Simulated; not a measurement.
# NbSeS: which magnetic order is lowest

Aim: find out whether NbSeS carries moments, and which collinear order costs least.

Calculated with an electronic-structure code; PBEsol with U = 1.2 eV on Nb d; plane-wave spin-polarised DFT, collinear, default PAW files, self-consistent single point.

## (1) Set-up

It takes space group P-3m1 (No. 164, trigonal). The conventional cell has a = 3.436 Å, b = 3.436 Å, c = 12.949 Å, α = 90.00°, β = 90.00°, γ = 120.00°. Nearest to Nb lie 3 S at 2.49 Å and 3 Se at 2.63 Å. Nearest to Se lie 3 Nb at 2.63 Å. S has 3 Nb at 2.49 Å nearest. Farther neighbours and most contacts between anions are not listed.

Coordinates:

```cif
data_structure
_symmetry_space_group_name_H-M 'P 1'
_symmetry_Int_Tables_number 1
_cell_length_a 3.4362
_cell_length_b 3.4362
_cell_length_c 12.9486
_cell_angle_alpha 90.000
_cell_angle_beta 90.000
_cell_angle_gamma 120.000
_cell_volume 132.40
loop_
_atom_site_label
_atom_site_type_symbol
_atom_site_fract_x
_atom_site_fract_y
_atom_site_fract_z
_atom_site_occupancy
Nb1 Nb 0.00000 0.00000 0.26191 1
Nb2 Nb 0.00000 0.00000 0.73809 1
Se3 Se 0.33333 0.66667 0.87092 1
Se4 Se 0.66667 0.33333 0.12908 1
S5 S 0.66667 0.33333 0.37843 1
S6 S 0.33333 0.66667 0.62157 1
```

## (2) Start 1: ferro ++

The first start has every moment pointing the same way.

input.yaml

```yaml
crystal:
  lattice:
    - [3.4361570108, 0.0, 0.0]
    - [-1.7180785054, 2.9757992628, 0.0]
    - [0.0, 0.0, 12.94862171]
  atoms:
    - { symbol: Nb, position: [0.0, 0.0, 0.26190747], spin: 1.0 }
    - { symbol: Nb, position: [0.0, 0.0, 0.73809253], spin: 1.0 }
    - { symbol: Se, position: [0.33333333, 0.66666667, 0.87092198] }
    - { symbol: Se, position: [0.66666667, 0.33333333, 0.12907802] }
    - { symbol: S, position: [0.66666667, 0.33333333, 0.37843155] }
    - { symbol: S, position: [0.33333333, 0.66666667, 0.62156845] }
magnetization:
  spin_polarized: true
kpoints:
  mp_grid: { grid: [10, 10, 4] }
hamiltonian:
  xc: pbesol
  hubbard:
    sites: [{ species: Nb, l: d, u_eff: 1.2 }]
    projectors: ortho-atomic
scf:
  occupations: { method: fermi_dirac, width: 0.1 }
checkpoint:
  write: ground.run
  compress: false
  write_wavefunctions: false
  write_every: 100000
```

Launch:

```
> dft run input.yaml --threads 4 --pin off --max-ram 8192MiB --backend cpu --events-out ev --progress --plain --runs-dir out
```

Numbers of over 12 decimals in the logs are rounded to 6 here.

Log:

```text
Engine: dft, aarch64-unknown-linux-gnu
Pseudopotentials: kind: paw
Pseudopotential: Nb, paw, valence charge 13, recommended cutoff 420 eV (normal), Nb.paw
Pseudopotential: Se, paw, valence charge 16, recommended cutoff 420 eV (normal), Se.paw
Pseudopotential: S, paw, valence charge 6, recommended cutoff 420 eV (normal), S.paw
Functional definition: PBEsol
  exchange = pbesol_x
  correlation = pbesol_c
Crystal: 6 atoms, lattice volume = 132.404 Å³
Basis set: ecut = 420 eV, 2575 PW (Γ)
Bands: 44, of which v1, the nominal top of the filled ones, is band 35 counted from 1 (34 counted from 0)
Symmetry: 12 space group operations
Space group: P-3m1 (ITA 164), of the structure as read, at distance tolerance 5.1e-5 Å
Magnetic group: BNS 164.85 (UNI 1315), of the structure as read, at distance tolerance 5.1e-5 Å
k-points: 50 of 400
Non-local potential: Nb, projectors of the file, l = 0: 3, l = 1: 2, l = 2: 2, l = 3: 1
Non-local potential: Se, projectors of the file, l = 0: 2, l = 1: 2, l = 2: 3, l = 3: 1
Non-local potential: S, projectors of the file, l = 0: 2, l = 1: 2, l = 2: 2
PAW form: soft (Blöchl's): semilocal exchange-correlation on the pseudo side does not see the compensation charge
PAW frozen core: Nb, regenerated for the run's functional, and the local potential with it (the file was generated under x = pbe(κ = 0.804, μ = 0.219515), c = pbe(β = 0.066725))
PAW frozen core: Se, regenerated for the run's functional, and the local potential with it (the file was generated under x = pbe(κ = 0.804, μ = 0.219515), c = pbe(β = 0.066725))
PAW frozen core: S, regenerated for the run's functional, and the local potential with it (the file was generated under x = pbe(κ = 0.804, μ = 0.219515), c = pbe(β = 0.066725))
PAW one-centre angular grid: Nb, 590 points (default); XC on 64 Gauss nodes
PAW one-centre angular grid: Se, 590 points (default); XC on 64 Gauss nodes
PAW one-centre angular grid: S, 110 points (default); XC on 64 Gauss nodes
Initial density: superposition of atomic densities (chi_scale 0.1, normalization cell, long waves kept whole (reshape's long-wave potential 1.14 eV rms))
Starting moments: Σ|m| = 2 μB on 2 of 6 sites
Initial wavefunctions: pseudopotential atomic-orbital guess
Functional: x = pbesol(κ = 0.804, μ = 0.123457), c = pbesol(β = 0.046)
SCF iter   1: F=—  HF=-21616.963474 eV  |F-HF|=—  |Δ(HF+E_count)|=         —  Δρ=3.77e-2 (↑3.77e-2 ↓3.54e-2)  dr2=5.00e1  dr2_m=4.20e-1  M=0.802 μB ∫|m|=1.029 μB  β_m=0.30  ethr=3.10e-3  ⟨swp⟩=6.4  Hψ=17990  notcnv=0
preconditioner: auto → Kerker (q_TF=auto, 2.453 Å⁻¹)  [metal: Δε(μ)=0.022 eV  Ē_g=8.222 eV  σ=0.100 eV  W_gap=0.05  n_scr=40 (ndim 8)  ℏωp=18.8 eV  f_vac=0.022  D(μ)=3.75/eV (n_scr^D=26)]
spin=Collinear: Kerker preconditioning applied to the charge; magnetization (m = ρ↑ − ρ↓) channel mixes plain (no charge-response kernel on spin).
SCF iter   2: F=—  HF=-21615.011644 eV  |F-HF|=—  |Δ(HF+E_count)|=    1.95e0  Δρ=2.80e-2 (↑2.80e-2 ↓2.46e-2)  dr2=2.77e1  dr2_m=2.09e-1  M=0.890 μB ∫|m|=1.062 μB  β_m=0.30  ethr=3.10e-3  ⟨swp⟩=2.5  Hψ=6434  notcnv=0  defer=87
SCF iter   3: F=—  HF=-21612.639101 eV  |F-HF|=—  |Δ(HF+E_count)|=    2.37e0  Δρ=1.38e-2 (↑1.38e-2 ↓1.35e-2)  dr2=2.15e0  dr2_m=9.13e-2  M=1.007 μB ∫|m|=1.193 μB  β_m=0.30  ethr=3.10e-3  ⟨swp⟩=3.4  Hψ=7810  notcnv=0  defer=91
SCF iter   4: F=—  HF=-21612.382594 eV  |F-HF|=—  |Δ(HF+E_count)|=   2.57e-1  Δρ=1.05e-2 (↑8.81e-3 ↓1.05e-2)  dr2=1.00e0  dr2_m=4.65e-2  M=1.027 μB ∫|m|=1.201 μB  β_m=0.30  ethr=3.07e-3  ⟨swp⟩=2.0  Hψ=5854  notcnv=0  defer=149
SCF iter   5: F=—  HF=-21612.245899 eV  |F-HF|=—  |Δ(HF+E_count)|=   1.37e-1  Δρ=6.43e-3 (↑5.77e-3 ↓6.43e-3)  dr2=3.10e-1  dr2_m=2.42e-2  M=1.052 μB ∫|m|=1.212 μB  β_m=0.30  ethr=1.43e-3  ⟨swp⟩=2.1  Hψ=6178  notcnv=0  defer=149
SCF iter   6: F=—  HF=-21612.210383 eV  |F-HF|=—  |Δ(HF+E_count)|=   3.55e-2  Δρ=4.99e-3 (↑4.99e-3 ↓4.53e-3)  dr2=1.58e-1  dr2_m=1.33e-2  M=1.068 μB ∫|m|=1.215 μB  β_m=0.30  ethr=4.43e-4  ⟨swp⟩=1.0  Hψ=4251  notcnv=0  defer=149
Mixer restart at iter 6: flushing history
spin-set hold released at iteration 6 (site moments contracting): the magnetisation degrees of freedom join the quasi-Newton model from the next iteration; the mixer history was flushed
SCF iter   7: F=—  HF=-21612.208911 eV  |F-HF|=—  |Δ(HF+E_count)|=   1.47e-3  Δρ=3.77e-3 (↑3.77e-3 ↓3.50e-3)  dr2=1.20e-1  dr2_m=7.08e-3  M=1.081 μB ∫|m|=1.221 μB  β_m=0.65  ethr=2.26e-4  ⟨swp⟩=1.0  Hψ=4259  notcnv=0  defer=149
SCF iter   8: F=—  HF=-21612.211120 eV  |F-HF|=—  |Δ(HF+E_count)|=   2.21e-3  Δρ=8.26e-4 (↑8.07e-4 ↓8.26e-4)  dr2=4.83e-2  dr2_m=2.29e-4  M=1.149 μB ∫|m|=1.258 μB  β_m=0.81  ethr=1.71e-4  ⟨swp⟩=2.5  Hψ=6324  notcnv=0  defer=149
SCF iter   9: F=—  HF=-21612.211489 eV  |F-HF|=—  |Δ(HF+E_count)|=   3.68e-4  Δρ=6.29e-4 (↑5.71e-4 ↓6.29e-4)  dr2=2.42e-2  dr2_m=1.57e-4  M=1.182 μB ∫|m|=1.289 μB  β_m=0.91  ethr=6.90e-5  ⟨swp⟩=1.0  Hψ=4279  notcnv=0  defer=149
[...]
SCF iter  11: F=—  HF=-21612.210841 eV  |F-HF|=—  |Δ(HF+E_count)|=   5.57e-4  Δρ=1.82e-4 (↑1.33e-4 ↓1.82e-4)  dr2=1.70e-4  dr2_m=1.37e-5  M=1.258 μB ∫|m|=1.379 μB  β_m=0.87  ethr=3.45e-6  ⟨swp⟩=2.0  Hψ=7549  notcnv=0  defer=144
SCF iter  12: F=—  HF=-21612.210936 eV  |F-HF|=—  |Δ(HF+E_count)|=   9.53e-5  Δρ=7.00e-5 (↑7.00e-5 ↓6.45e-5)  dr2=1.90e-5  dr2_m=3.92e-6  M=1.265 μB ∫|m|=1.391 μB  β_m=0.94  ethr=2.43e-7  ⟨swp⟩=2.0  Hψ=5704  notcnv=0  defer=139
SCF iter  13: F=—  HF=-21612.210960 eV  |F-HF|=—  |Δ(HF+E_count)|=   2.36e-5  Δρ=4.44e-5 (↑3.52e-5 ↓4.44e-5)  dr2=8.13e-6  dr2_m=1.62e-6  M=1.271 μB ∫|m|=1.399 μB  β_m=0.97  ethr=2.71e-8  ⟨swp⟩=2.0  Hψ=5962  notcnv=0  defer=139
SCF iter  14: F=—  HF=-21612.210971 eV  |F-HF|=—  |Δ(HF+E_count)|=   1.05e-5  Δρ=2.36e-5 (↑1.78e-5 ↓2.36e-5)  dr2=1.72e-6  dr2_m=4.42e-7  M=1.278 μB ∫|m|=1.408 μB  β_m=0.98  ethr=1.16e-8  ⟨swp⟩=2.0  Hψ=6559  notcnv=0  defer=139
SCF iter  15: F=—  HF=-21612.210974 eV  |F-HF|=—  |Δ(HF+E_count)|=   3.15e-6  Δρ=7.72e-6 (↑7.72e-6 ↓6.52e-6)  dr2=2.84e-7  dr2_m=4.25e-8  M=1.283 μB ∫|m|=1.414 μB  β_m=0.99  ethr=2.46e-9  ⟨swp⟩=2.0  Hψ=7896  notcnv=0  defer=138
iter 16 did not close the SCF: its close was put off for a magnetic moment that had not settled (scf_convergence_deferred on its scf_iter line)
SCF iter  16: F=-21612.210974 eV  HF=-21612.210974 eV  |F-HF|=7.52e-9  |Δ(HF+E_count)|=   3.04e-7  Δρ=3.52e-6 (↑3.38e-6 ↓3.52e-6)  dr2=4.88e-8  dr2_m=1.12e-8  M=1.284 μB ∫|m|=1.416 μB  β_m=1.00  ethr=1.43e-10  ⟨swp⟩=3.0  Hψ=9488  notcnv=0
iter 17 did not close the SCF: its close was put off for a magnetic moment that had not settled (scf_convergence_deferred on its scf_iter line)
SCF iter  17: F=-21612.210974 eV  HF=-21612.210974 eV  |F-HF|=6.40e-9  |Δ(HF+E_count)|=   8.48e-8  Δρ=1.37e-6 (↑1.37e-6 ↓8.61e-7)  dr2=1.60e-8  dr2_m=6.07e-10  M=1.285 μB ∫|m|=1.417 μB  β_m=1.00  ethr=6.97e-11  ⟨swp⟩=1.0  Hψ=12653  notcnv=0
SCF iter  18: F=-21612.210974 eV  HF=-21612.210974 eV  |F-HF|=2.33e-10  |Δ(HF+E_count)|=   4.50e-9  Δρ=4.97e-7 (↑4.45e-7 ↓4.97e-7)  dr2=1.44e-9  dr2_m=1.09e-10  M=1.285 μB ∫|m|=1.417 μB  ethr=2.29e-11  ⟨swp⟩=1.0  Hψ=10408  notcnv=0
SCF 1 converged in 18 iterations: F = -21612.210974 eV  dr2 = 1.44e-9
  greatest PAW one-centre occupation: 1.000 electrons in one spin orbital (limit 2), on the Se atom at site 3 (counted from 0), in its partial waves of l = 2
SCF converged after 18 iterations
Magnetization: 1.2853 μB (35.6427 up, 34.3573 down)
Absolute magnetization: 1.4154 μB (∫|ρ↑−ρ↓|, with the PAW one-centre terms)
Spin contamination: 0.0176 ħ² per cell (⟨S²⟩ above its minimum at these occupations)
Per-site moments (μB) at R_I (Å): [(0.362566, 1.028134), (0.362566, 1.028134), (-0.012819, 1.083076), (-0.012819, 1.083076), (0.015678, 1.028134), (0.015678, 1.028134)]
Free energy (F): -21612.210974 eV
Harris-Foulkes:  -21612.210974 eV  (|F-HF|=2.33e-10)
Internal energy: -21612.102346 eV  (E = F + TS)
E sigma→0 (E₀):  -21612.156660 eV
Entropy (-TS):   -0.108628 eV (-18.105 meV/atom)
Fermi energy:    9.102279 eV
--- Per-component energies (eV) ---
  E_band       = -1070.294616
  E_kinetic    = 1234.474929
  E_local      = -9376.413565  (includes V_loc(G=0)·N_el)
  E_nonlocal   = -887.306466
  E_hartree    = 4271.289647
  E_xc         = -746.500041
  E_vxc        = -794.071321  (∫ρ·V_xc dr)
  E_hubbard    = 2.820128  (on-site DFT+U / exact-exchange correction)
  E_vhub       = 0.753438  (the Hubbard potential's part of the band-sum identity)
  E_paw        = -10938.475675  (= ΣΔE_a)
  E_vpaw       = 209.690970  (= ΣTr[D̂ρ^β])
  E_aug_tail   = -0.001164  (compensation charges beyond the density's cutoff)
  E_ewald      = -5174.508357
  E_core_change = 2.518217  (= ΣΔE_core)
  E_smearing   = -0.108628  (= −TS)
  E_closure    = -0.000000  (closes the sum)
  Σ components = -21612.210974   (vs F -21612.210974, Δ=0.00e0)
Occupation matrices written to <dir>
```

Run time: 11 s. Hardware: 4 threads of Arm Neoverse V2, shared host; peak memory 0.82 GiB; 40 s of CPU time.

The column dr2 measures how far the density is from self-consistency, as an energy; F and HF (Harris–Foulkes) agree once it is small.

Site moment by atom:

```
atom  site moment (μB)
 Nb1             0.363
 Nb2             0.363
 Se3            -0.013
 Se4            -0.013
  S5             0.016
  S6             0.016
```

The run ends ferromagnetic, with moments up to 0.363 μB.

## (3) Order 2, typed as antiferro q=(0,1/2,0) +−+−

Wavevectors q are in fractions of the reciprocal vectors of the first cell as typed.

Opposed moments come next; the k mesh has the same density, so that energies compare.

The shells start from the occupation matrices of the lowest run so far, in the hope that the orders share one orbital state.

The cell is doubled to 12 atoms to hold this order.

input.yaml

```yaml
crystal:
  lattice:
    - [3.4361570108, 0.0, 0.0]
    - [-3.4361570108, 5.9515985256, 0.0]
    - [0.0, 0.0, 12.94862171]
  atoms:
    - { symbol: Nb, position: [0.0, 0.0, 0.26190747], spin: 1.0 }
    - { symbol: Nb, position: [0.0, 0.5, 0.26190747], spin: -1.0 }
    - { symbol: Nb, position: [0.0, 0.0, 0.73809253], spin: 1.0 }
    - { symbol: Nb, position: [0.0, 0.5, 0.73809253], spin: -1.0 }
    - { symbol: Se, position: [0.33333333, 0.333333335, 0.87092198] }
    - { symbol: Se, position: [0.33333333, 0.833333335, 0.87092198] }
    - { symbol: Se, position: [0.66666667, 0.166666665, 0.12907802] }
    - { symbol: Se, position: [0.66666667, 0.666666665, 0.12907802] }
    - { symbol: S, position: [0.66666667, 0.166666665, 0.37843155] }
    - { symbol: S, position: [0.66666667, 0.666666665, 0.37843155] }
    - { symbol: S, position: [0.33333333, 0.333333335, 0.62156845] }
    - { symbol: S, position: [0.33333333, 0.833333335, 0.62156845] }
magnetization:
  spin_polarized: true
kpoints:
  mp_grid: { grid: [10, 5, 4] }
hamiltonian:
  xc: pbesol
  hubbard:
    occupation_matrices:
      a0_more:
        matrix:
          - [0.5027, 0.0, 0.0, 0.0, 0.0]
          - [0.0, 0.4363, 0.0, 0.0, 0.0083]
          - [0.0, 0.0, 0.4363, 0.0083, 0.0]
          - [0.0, 0.0, 0.0083, 0.4871, 0.0]
          - [0.0, 0.0083, 0.0, 0.0, 0.4871]
      a0_less:
        matrix:
          - [0.2529, 0.0, 0.0, 0.0, 0.0]
          - [0.0, 0.417, 0.0, 0.0, 0.0009]
          - [0.0, 0.0, 0.417, 0.0009, 0.0]
          - [0.0, 0.0, 0.0009, 0.3179, 0.0]
          - [0.0, 0.0009, 0.0, 0.0, 0.3179]
      a1_more:
        matrix:
          - [0.5027, 0.0, 0.0, 0.0, 0.0]
          - [0.0, 0.4363, 0.0, 0.0, 0.0083]
          - [0.0, 0.0, 0.4363, 0.0083, 0.0]
          - [0.0, 0.0, 0.0083, 0.4871, 0.0]
          - [0.0, 0.0083, 0.0, 0.0, 0.4871]
      a1_less:
        matrix:
          - [0.2529, 0.0, 0.0, 0.0, 0.0]
          - [0.0, 0.417, 0.0, 0.0, 0.0009]
          - [0.0, 0.0, 0.417, 0.0009, 0.0]
          - [0.0, 0.0, 0.0009, 0.3179, 0.0]
          - [0.0, 0.0009, 0.0, 0.0, 0.3179]
    sites:
      - { site: 0, l: d, u_eff: 1.2, starting_ns: [{ spin: up, occupation_matrix: a0_more }, { spin: down, occupation_matrix: a0_less }] }
      - { site: 1, l: d, u_eff: 1.2, starting_ns: [{ spin: up, occupation_matrix: a0_less }, { spin: down, occupation_matrix: a0_more }] }
      - { site: 2, l: d, u_eff: 1.2, starting_ns: [{ spin: up, occupation_matrix: a1_more }, { spin: down, occupation_matrix: a1_less }] }
      - { site: 3, l: d, u_eff: 1.2, starting_ns: [{ spin: up, occupation_matrix: a1_less }, { spin: down, occupation_matrix: a1_more }] }
    projectors: ortho-atomic
scf:
  occupations: { method: fermi_dirac, width: 0.1 }
  lower_state_search: "off"
checkpoint:
  write: ground.run
  compress: false
  write_wavefunctions: false
  write_every: 100000
```

Log:

```text
[...]
Crystal: 12 atoms, lattice volume = 264.807 Å³
Basis set: ecut = 420 eV, 5203 PW (Γ)
Bands: 87, of which v1, the nominal top of the filled ones, is band 70 counted from 1 (69 counted from 0)
Symmetry: 4 space group operations
[...]
k-points: 66 of 200
[...]
Starting moments: Σ|m| = 4 μB on 4 of 12 sites
Starting magnetic order: antiferromagnet; a translation exchanges its spin sublattices: spin-degenerate at every k-point
[...]
SCF iter   1: F=—  HF=-43233.993908 eV  |F-HF|=—  |Δ(HF+E_count)|=         —  Δρ=3.70e-2 (↑3.70e-2 ↓3.70e-2)  dr2=1.04e2  dr2_m=8.78e-1  M=0.000 μB ∫|m|=1.790 μB  β_m=0.30  ethr=3.10e-3  ⟨swp⟩=5.8  Hψ=22345  notcnv=0  defer=12
[...]
SCF iter  22: F=-43224.388570 eV  HF=-43224.388570 eV  |F-HF|=1.31e-10  |Δ(HF+E_count)|=   1.68e-9  Δρ=1.69e-7 (↑1.69e-7 ↓1.69e-7)  dr2=3.85e-10  dr2_m=5.00e-11  M=0.000 μB ∫|m|=0.000 μB  ethr=1.34e-12  ⟨swp⟩=1.4  Hψ=15825  notcnv=0
WARN: the starting moments were not kept: the SCF closed with an absolute magnetisation of 7.8e-5 μB, where they sum to 4 μB in size (4 sites). That is at most 0.1 of that sum. Measured as dr2_m measures the in/out step, that magnetisation stands 2.9e-10 eV from none, at or under the dr2_threshold of 1.0e-7 eV: it is no larger than a step whose dr2_m would equal this threshold. The system may hold no moment; this SCF [...]
SCF 1 converged in 22 iterations: F = -43224.388570 eV  dr2 = 3.85e-10
[...]
SCF converged after 22 iterations
Magnetization: 0.0000 μB (70.0000 up, 70.0000 down)
Absolute magnetization: 0.0001 μB (∫|ρ↑−ρ↓|, with the PAW one-centre terms)
[...]
Per-site moments (μB) at R_I (Å): [(6.548280584492211e-6, 1.028134), (-6.548280584492213e-6, 1.028134), (6.5482805844783664e-6, 1.028134), (-6.548280584478366e-6, 1.028134), (1.1697674628740253e-6, 1.083076), (-1.169767462874025e-6, 1.083076), (-1.1697674628123306e-6, 1.083076), (1.1697674628123304e-6, 1.083076), (-7.459401986371347e-7, 1.028134), (7.459401986371347e-7, 1.028134), (7.459401986240108e-7, 1.028134), (-7.459401986240108e-7, 1.028134)]
Free energy (F): -43224.388570 eV
[...]
Internal energy: -43224.059847 eV  (E = F + TS)
E sigma→0 (E₀):  -43224.224208 eV
Entropy (-TS):   -0.328723 eV (-27.394 meV/atom)
Fermi energy:    9.031557 eV
[...]
--- Specified on-site occupations, and those of the state reported ---
  electrons in the specified blocks: 16.2888 specified, 16.3307 found
  site 0 (l=d) ↓: largest change of an orbital's occupation 0.1311; electrons 1.7227 specified, 2.0413 found; spectral distance 0.1775
  site 1 (l=d) ↑: largest change of an orbital's occupation 0.1311; electrons 1.7227 specified, 2.0413 found; spectral distance 0.1775
[...]
Occupation matrices written to <dir>
```

Run time: 42 s. Hardware: 4 threads; peak memory 2.5 GiB; 2.7 min of CPU time.

The site moment vanishes on all atoms.

The run ends non-magnetic by the rule used here (no moment over 0.15 μB; the largest is 0.000), 2.78 meV an atom above the first run in free energy.

## (4) Start 3: antiferro +−

A self-consistent run from these starting moments shows which magnetic state they lead to.

The shells start from the occupation matrices of the lowest run so far, in the hope that the orders share one orbital state.

input.yaml

```yaml
crystal:
  lattice:
    - [3.4361570108, 0.0, 0.0]
    - [-1.7180785054, 2.9757992628, 0.0]
    - [0.0, 0.0, 12.94862171]
  atoms:
    - { symbol: Nb, position: [0.0, 0.0, 0.26190747], spin: 1.0 }
    - { symbol: Nb, position: [0.0, 0.0, 0.73809253], spin: -1.0 }
    - { symbol: Se, position: [0.33333333, 0.66666667, 0.87092198] }
    - { symbol: Se, position: [0.66666667, 0.33333333, 0.12907802] }
    - { symbol: S, position: [0.66666667, 0.33333333, 0.37843155] }
    - { symbol: S, position: [0.33333333, 0.66666667, 0.62156845] }
magnetization:
  spin_polarized: true
kpoints:
  mp_grid: { grid: [10, 10, 4] }
hamiltonian:
  xc: pbesol
  hubbard:
    occupation_matrices:
      a0_more:
        matrix:
          - [0.5027, 0.0, 0.0, 0.0, 0.0]
          - [0.0, 0.4363, 0.0, 0.0, 0.0083]
          - [0.0, 0.0, 0.4363, 0.0083, 0.0]
          - [0.0, 0.0, 0.0083, 0.4871, 0.0]
          - [0.0, 0.0083, 0.0, 0.0, 0.4871]
      a0_less:
        matrix:
          - [0.2529, 0.0, 0.0, 0.0, 0.0]
          - [0.0, 0.417, 0.0, 0.0, 0.0009]
          - [0.0, 0.0, 0.417, 0.0009, 0.0]
          - [0.0, 0.0, 0.0009, 0.3179, 0.0]
          - [0.0, 0.0009, 0.0, 0.0, 0.3179]
      a1_more:
        matrix:
          - [0.5027, 0.0, 0.0, 0.0, 0.0]
          - [0.0, 0.4363, 0.0, 0.0, 0.0083]
          - [0.0, 0.0, 0.4363, 0.0083, 0.0]
          - [0.0, 0.0, 0.0083, 0.4871, 0.0]
          - [0.0, 0.0083, 0.0, 0.0, 0.4871]
      a1_less:
        matrix:
          - [0.2529, 0.0, 0.0, 0.0, 0.0]
          - [0.0, 0.417, 0.0, 0.0, 0.0009]
          - [0.0, 0.0, 0.417, 0.0009, 0.0]
          - [0.0, 0.0, 0.0009, 0.3179, 0.0]
          - [0.0, 0.0009, 0.0, 0.0, 0.3179]
    sites:
      - { site: 0, l: d, u_eff: 1.2, starting_ns: [{ spin: up, occupation_matrix: a0_more }, { spin: down, occupation_matrix: a0_less }] }
      - { site: 1, l: d, u_eff: 1.2, starting_ns: [{ spin: up, occupation_matrix: a1_less }, { spin: down, occupation_matrix: a1_more }] }
    projectors: ortho-atomic
scf:
  occupations: { method: fermi_dirac, width: 0.1 }
  lower_state_search: "off"
checkpoint:
  write: ground.run
  compress: false
  write_wavefunctions: false
  write_every: 100000
```

Log:

```text
[...]
Crystal: 6 atoms, lattice volume = 132.404 Å³
Basis set: ecut = 420 eV, 2575 PW (Γ)
Bands: 44, of which v1, the nominal top of the filled ones, is band 35 counted from 1 (34 counted from 0)
Symmetry: 6 space group operations
[...]
k-points: 50 of 400 (time reversal used)
[...]
Starting moments: Σ|m| = 2 μB on 2 of 6 sites
[...]
Free energy (F): -21612.209857 eV
[...]
Internal energy: -21612.098230 eV  (E = F + TS)
E sigma→0 (E₀):  -21612.154044 eV
Entropy (-TS):   -0.111627 eV (-18.605 meV/atom)
Fermi energy:    9.106326 eV
[...]
--- Specified on-site occupations, and those of the state reported ---
  electrons in the specified blocks: 8.1444 specified, 8.1456 found
[...]
Occupation matrices written to <dir>
[key lines of the parts left out:]
SCF converged after 19 iterations
Magnetization: -0.0000 μB (35.0000 up, 35.0000 down)
```

Run time: 19 s. Hardware: 4 threads; peak memory 0.79 GiB; 75 s of CPU time.

Site moment by atom:

| atom | site moment (μB) |
| --- | --- |
| Nb1 | 0.357 |
| Nb2 | -0.357 |
| Se3 | 0.012 |
| Se4 | -0.012 |
| S5 | 0.015 |
| S6 | -0.015 |

The run ends antiferromagnetic, with moments up to 0.357 μB, 0.186 meV an atom above the first run in free energy.

(Continued in part 2 of 2.)

[Logs and program files are shortened in this print: banners, set-up blocks, solver, clock and traceback lines can be left out without a mark of their own.]

[Logs are printed without paths, hosts, clocks, repeated set-up lines and the standing remarks that a program may print on its own settings, such as how far it seeks lower states.]

[Hosts, paths, dates, database ids (printed as entryN), source tags and the programs' standing remarks are cut or masked in the printed files.]

[Where a cell is said to come from a database of computed structures, the database is the Materials Project.]
